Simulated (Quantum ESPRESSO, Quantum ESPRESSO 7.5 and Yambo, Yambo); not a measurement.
# Quasiparticle gap of GaAs (P6_3mc) in Yambo

How does a plane-wave GW calculation on GaAs (P6_3mc) run from the first input to the gap?

Method: LDA and many-body steps on it, plane waves, in Quantum ESPRESSO 7.5 and Yambo 5.3.0.

This is a report of a sequence of runs, with most program output left out.

### Step 1. The starting structure

The structure is hexagonal, space group P6_3mc (No. 186). Conventional cell: a = 3.994 Å, b = 3.994 Å, c = 6.586 Å, α = 90.00°, β = 90.00°, γ = 120.00°. Nearest to Ga lie 4 As at 2.45 to 2.46 Å. Nearest to As lie 4 Ga at 2.45 to 2.46 Å. Farther neighbours are not listed.

Coordinates:

```cif
data_structure
_symmetry_space_group_name_H-M 'P 1'
_symmetry_Int_Tables_number 1
_cell_length_a 3.9936
_cell_length_b 3.9936
_cell_length_c 6.5861
_cell_angle_alpha 90.000
_cell_angle_beta 90.000
_cell_angle_gamma 120.000
_cell_volume 90.97
loop_
_atom_site_label
_atom_site_type_symbol
_atom_site_fract_x
_atom_site_fract_y
_atom_site_fract_z
_atom_site_occupancy
Ga1 Ga 0.33333 0.66667 0.00000 1
Ga2 Ga 0.66667 0.33333 0.50000 1
As3 As 0.33333 0.66667 0.37402 1
As4 As 0.66667 0.33333 0.87402 1
```

The cell and positions are those that the Materials Project relaxed with its own functionals (PBE, PBE+U or r2SCAN), kept fixed. This is not the form that GaAs usually takes at ambient conditions.

### Step 2. Ground state

This step: Quantum ESPRESSO 7.5; DFT, LDA, plane waves, norm-conserving pseudopotentials.

The ground-state density comes first.

pw.in

```
&control
  calculation = 'scf'
  prefix = 'x'
  outdir = 'o'
  pseudo_dir = 'pseudo'
/
&system
  ibrav = 0
  nat = 4
  ntyp = 2
  ecutwfc = 104.0
  nbnd = 50
  force_symmorphic = .true.
/
&electrons
  conv_thr = 1e-10
  electron_maxstep = 80
  mixing_beta = 0.5
/
ATOMIC_SPECIES
  Ga 69.723 Ga.upf
  As 74.922 As.upf
CELL_PARAMETERS angstrom
  3.9935904432 0.0000000000 0.0000000000
  -1.9967952216 3.4585507761 0.0000000000
  0.0000000000 0.0000000000 6.5861091900
ATOMIC_POSITIONS crystal
  Ga 0.3333333333 0.6666666667 1.0000000000
  Ga 0.6666666667 0.3333333333 0.5000000000
  As 0.3333333333 0.6666666667 0.3740159000
  As 0.6666666667 0.3333333333 0.8740159000
K_POINTS automatic
  6 6 4 0 0 0
```

Run with:

```console
$ OMP_NUM_THREADS=1 mpirun -n 4 pw.x -nk 4 -in pw.in > pw.out
```

Elapsed: 72 s, on 4 MPI ranks of Arm Neoverse V1, shared host; peak memory 0.72 GiB; 4.8 min of CPU time.

This step gave:

```
total energy               : -30275.4467 eV
gap                        : 0.2350 eV
k of the valence top       : 0, 0, 0
k of the conduction bottom : 0, 0, 0
least direct gap           : 0.2350 eV
```

The gap is direct, at Γ.

### Step 3. Bands along the symmetry lines

Levels along a band path, at the cheap level, show where the edges lie and whether the meshes to come will hold them.

pw.in

```
&control
  calculation = 'bands'
  prefix = 'x'
  outdir = 'o'
  pseudo_dir = 'pseudo'
/
&system
  ibrav = 0
  nat = 4
  ntyp = 2
  ecutwfc = 104.0
  nbnd = 50
  force_symmorphic = .true.
/
&electrons
  conv_thr = 1e-9
  electron_maxstep = 80
  diago_full_acc = .true.
  diago_thr_init = 5e-6
/
ATOMIC_SPECIES
  Ga 69.723 Ga.upf
  As 74.922 As.upf
CELL_PARAMETERS angstrom
  3.9935904432 0.0000000000 0.0000000000
  -1.9967952216 3.4585507761 0.0000000000
  0.0000000000 0.0000000000 6.5861091900
ATOMIC_POSITIONS crystal
  Ga 0.3333333333 0.6666666667 1.0000000000
  Ga 0.6666666667 0.3333333333 0.5000000000
  As 0.3333333333 0.6666666667 0.3740159000
  As 0.6666666667 0.3333333333 0.8740159000
K_POINTS crystal
  75
  0.00000000 0.00000000 0.00000000 1
  0.06250000 0.00000000 0.00000000 1
  0.12500000 0.00000000 0.00000000 1
  0.18750000 0.00000000 0.00000000 1
  0.25000000 0.00000000 0.00000000 1
  0.31250000 0.00000000 0.00000000 1
  0.37500000 0.00000000 0.00000000 1
  0.43750000 0.00000000 0.00000000 1
  0.50000000 0.00000000 0.00000000 1
  0.47916667 0.04166667 0.00000000 1
  0.45833333 0.08333333 0.00000000 1
  0.43750000 0.12500000 0.00000000 1
  0.41666666 0.16666666 0.00000000 1
  0.39583333 0.20833333 0.00000000 1
  0.37500000 0.25000000 0.00000000 1
  0.35416666 0.29166666 0.00000000 1
  0.33333333 0.33333333 0.00000000 1
  0.29166666 0.29166666 0.00000000 1
  0.25000000 0.25000000 0.00000000 1
  0.20833333 0.20833333 0.00000000 1
  0.16666666 0.16666666 0.00000000 1
  0.12500000 0.12500000 0.00000000 1
  0.08333333 0.08333333 0.00000000 1
  0.04166667 0.04166667 0.00000000 1
  0.00000000 0.00000000 0.00000000 1
  0.00000000 0.00000000 0.06250000 1
  0.00000000 0.00000000 0.12500000 1
  0.00000000 0.00000000 0.18750000 1
  0.00000000 0.00000000 0.25000000 1
  0.00000000 0.00000000 0.31250000 1
  0.00000000 0.00000000 0.37500000 1
  0.00000000 0.00000000 0.43750000 1
  0.00000000 0.00000000 0.50000000 1
  0.06250000 0.00000000 0.50000000 1
  0.12500000 0.00000000 0.50000000 1
  0.18750000 0.00000000 0.50000000 1
  0.25000000 0.00000000 0.50000000 1
  0.31250000 0.00000000 0.50000000 1
  0.37500000 0.00000000 0.50000000 1
  0.43750000 0.00000000 0.50000000 1
  0.50000000 0.00000000 0.50000000 1
  0.47916667 0.04166667 0.50000000 1
  0.45833333 0.08333333 0.50000000 1
  0.43750000 0.12500000 0.50000000 1
  0.41666666 0.16666666 0.50000000 1
  0.39583333 0.20833333 0.50000000 1
  0.37500000 0.25000000 0.50000000 1
  0.35416666 0.29166666 0.50000000 1
  0.33333333 0.33333333 0.50000000 1
  0.29166666 0.29166666 0.50000000 1
  0.25000000 0.25000000 0.50000000 1
  0.20833333 0.20833333 0.50000000 1
  0.16666666 0.16666666 0.50000000 1
  0.12500000 0.12500000 0.50000000 1
  0.08333333 0.08333333 0.50000000 1
  0.04166667 0.04166667 0.50000000 1
  0.00000000 0.00000000 0.50000000 1
  0.50000000 0.00000000 0.50000000 1
  0.50000000 0.00000000 0.43750000 1
  0.50000000 0.00000000 0.37500000 1
  0.50000000 0.00000000 0.31250000 1
  0.50000000 0.00000000 0.25000000 1
  0.50000000 0.00000000 0.18750000 1
  0.50000000 0.00000000 0.12500000 1
  0.50000000 0.00000000 0.06250000 1
  0.50000000 -0.00000000 0.00000000 1
  0.33333333 0.33333333 0.50000000 1
  0.33333333 0.33333333 0.43750000 1
  0.33333333 0.33333333 0.37500000 1
  0.33333333 0.33333333 0.31250000 1
  0.33333333 0.33333333 0.25000000 1
  0.33333333 0.33333333 0.18750000 1
  0.33333333 0.33333333 0.12500000 1
  0.33333333 0.33333333 0.06250000 1
  0.33333333 0.33333333 0.00000000 1
```

Wall time 48 s (4 MPI ranks); peak memory 0.48 GiB.

This step gave:

| Property | Result |
| --- | --- |
| gap | 0.2350 eV |
| k of the valence top | 0, 0, 0 |
| k of the conduction bottom | 0, 0, 0 |
| least direct gap | 0.2350 eV |

The gap is 0.235 eV, as in the run before at this level.

Electronic bands along the path, in eV, zero at the top of the highest filled band:

```tsv
point	band 41	band 42	band 43	band 44	band 45	band 46	band 47	band 48
Γ	-1.25	-0.19	0.00	0.00	0.23	0.55	3.43	3.43
halfway	-3.58	-2.13	-1.06	-0.68	1.62	2.19	4.01	4.35
M	-4.14	-2.72	-2.44	-1.22	1.21	2.16	3.70	4.51
halfway	-4.16	-3.39	-2.57	-2.19	2.70	2.86	3.50	5.25
K	-4.56	-3.08	-3.08	-2.84	2.12	4.61	4.61	6.17
halfway	-3.97	-2.83	-1.30	-1.21	2.69	2.88	3.52	3.96
Γ	-1.25	-0.19	0.00	0.00	0.23	0.55	3.43	3.43
halfway	-1.10	-1.10	-0.24	-0.24	0.75	1.59	3.67	3.67
A	-0.71	-0.71	-0.71	-0.71	1.28	1.28	4.25	4.25
halfway	-2.45	-2.45	-1.52	-1.52	1.97	1.97	4.02	4.02
L	-2.23	-2.23	-2.10	-2.10	1.15	1.15	2.84	2.84
halfway	-3.23	-3.23	-1.88	-1.88	1.78	1.78	3.87	3.87
H	-3.87	-3.87	-1.75	-1.75	1.94	1.94	4.63	4.63
halfway	-2.38	-2.38	-2.18	-2.18	2.73	2.73	3.88	3.88
A	-0.71	-0.71	-0.71	-0.71	1.28	1.28	4.25	4.25
jump to L	-2.23	-2.23	-2.10	-2.10	1.15	1.15	2.84	2.84
halfway	-3.50	-2.56	-1.97	-1.52	1.20	1.35	3.58	4.05
M	-4.14	-2.72	-2.44	-1.22	1.21	2.16	3.70	4.51
jump to H	-3.87	-3.87	-1.75	-1.75	1.94	1.94	4.63	4.63
halfway	-4.38	-3.21	-2.48	-2.48	2.87	3.14	3.14	6.03
K	-4.56	-3.08	-3.08	-2.84	2.12	4.61	4.61	6.17
```

### Step 4. Empty states on the mesh, 6×6×4 mesh, 106 bands

The sums over transitions need many empty states on a uniform mesh; this step solves for them.

pw.in

```
&control
  calculation = 'nscf'
  prefix = 'x'
  outdir = 'o'
  pseudo_dir = 'pseudo'
/
&system
  ibrav = 0
  nat = 4
  ntyp = 2
  ecutwfc = 104.0
  nbnd = 106
  force_symmorphic = .true.
/
&electrons
  conv_thr = 1e-9
  electron_maxstep = 80
  diago_full_acc = .true.
  diago_thr_init = 5e-6
/
ATOMIC_SPECIES
  Ga 69.723 Ga.upf
  As 74.922 As.upf
CELL_PARAMETERS angstrom
  3.9935904432 0.0000000000 0.0000000000
  -1.9967952216 3.4585507761 0.0000000000
  0.0000000000 0.0000000000 6.5861091900
ATOMIC_POSITIONS crystal
  Ga 0.3333333333 0.6666666667 1.0000000000
  Ga 0.6666666667 0.3333333333 0.5000000000
  As 0.3333333333 0.6666666667 0.3740159000
  As 0.6666666667 0.3333333333 0.8740159000
K_POINTS automatic
  6 6 4 0 0 0
```

Wall time 56 s (4 MPI ranks); peak memory 0.67 GiB.

This step gave:

| Quantity | Value |
| --- | --- |
| gap | 0.2350 eV |
| k of the valence top | 0, 0, 0 |
| k of the conduction bottom | 0, 0, 0 |
| least direct gap | 0.2350 eV |
| k points computed | 24 |
| lowest point of the top converged band, above the valence top | 37.54 eV |

On this mesh the gap is 0.235 eV.

### Step 5. Conversion and set-up

This step: Yambo 5.3.0; conversion and set-up on LDA, plane waves, norm-conserving pseudopotentials.

The states are converted to the many-body program's format and the q mesh is built.

Run with:

```console
$ (cd o/x.save; p2y > p2y.log; mv SAVE ../..); yambo > setup.log
```

### Step 6. Screening and self-energy, 6×6×4 mesh, 106 bands, screening to 88.4 eV

Now the one-shot GW correction: screening in the RPA, then the self-energy of the levels asked for.

This step: G0W0 on LDA, plane waves, norm-conserving pseudopotentials.

gw1.in

```
HF_and_locXC
gw0
dyson
ppa
em1d
rim_cut
RandQpts= 1000000
RandGvec= 1 RL
EXXRLvcs= 104 Ry
VXCRLvcs= 416 Ry
Chimod= "HARTREE"
% BndsRnXp
 1 | 106 |
%
NGsBlkXp= 6.5 Ry
% LongDrXp
 1 | 1 | 1 |
%
% GbndRnge
 1 | 106 |
%
DysSolver= "n"
ExtendOut
PPAPntXp= 27.21138 eV
% QPkrange
 1 | 1 | 43 | 46 |
%
```

Run with:

```console
$ OMP_NUM_THREADS=1 mpirun -n 4 yambo -F gw1.in -J gw1 -C gw1 > gw1.log
```

Numbers from this step:

```
G0W0 gap on the points computed              : 1.088 eV
starting gap on the mesh                     : 0.2350 eV
k of the valence top                         : 0, 0, 0
k of the conduction bottom                   : 0, 0, 0
least direct G0W0 gap on the computed points : 1.088 eV
Z at the valence top                         : 0.7905
Z at the conduction bottom                   : 0.7981
```

The gap on the mesh goes from 0.23 eV to 1.09 eV, a correction of +0.85 eV.

Limits: finite bands, cutoff and mesh; no spin-orbit coupling; coarse k mesh. v1 is the top filled band, c1 the lowest empty one. The levels before and after the correction (eV, zero at the valence-band top of each column):

```tsv
	conduction bottom	valence top
Kohn-Sham	0.23	0.00
G0W0	1.09	0.00
```

```tsv
	level	energy (eV)
Kohn-Sham	Γ v2-v1	0.000
Kohn-Sham	Γ c1	0.235
Kohn-Sham	Γ c2	0.552
G0W0	Γ v2-v1	0.000
G0W0	Γ c1	1.091
G0W0	Γ c2	1.088
```

### Step 7. Where the time went

Times are wall times on the hardware named with each run, good to a factor of about two.

```tsv
step	time	memory (GiB)
ground state	72 s	0.72
bands along the symmetry lines	48 s	0.48
empty states on the mesh	56 s	0.67
```

### Step 8. Summary of results

| Property | Result |
| --- | --- |
| LDA gap | 0.23 eV, direct |
| G0W0 gap on the mesh | 1.09 eV |
| GW settings | 6×6×4 mesh, 106 bands, screening to 88.4 eV, Godby-Needs plasmon pole |
| known limits | not at the basis limit; no spin-orbit coupling; coarse k mesh |

In words: G0W0 moves the gap on the mesh from 0.23 eV to 1.09 eV (+0.85 eV), with Z of 0.79 and 0.80 at the edges. Only 1 of the mesh's irreducible points was corrected, so a valley elsewhere could overtake. The dearest step here is «screening and self-energy». Bands and cutoff are finite, so the gap is not at the basis limit. The miss can reach some tenths of an eV and take either sign; the mesh is an error of its own. In the G0W0 run levels were corrected at 1 k point alone, so a gap called «on the mesh» is the least over those, and an edge elsewhere would be missed. The 6×6×4 mesh is coarse for this cell, which bears on the long-range parts of exchange and screening. The many-body steps are scalar-relativistic: spin-orbit coupling is not in them.

[Paths, hosts, dates, memory and timing lines, banners, echoed tables and standing remarks are left out of the program output.]

[Logs are printed without paths, hosts, clocks, repeated set-up lines and the standing remarks that a program may print on its own settings, such as how far it seeks lower states.]

[Runs of the session that timed out or met a known fault of the program may be left out.]

[Hosts, paths, dates, database ids (printed as entryN), source tags and the programs' standing remarks are cut or masked in the printed files.]
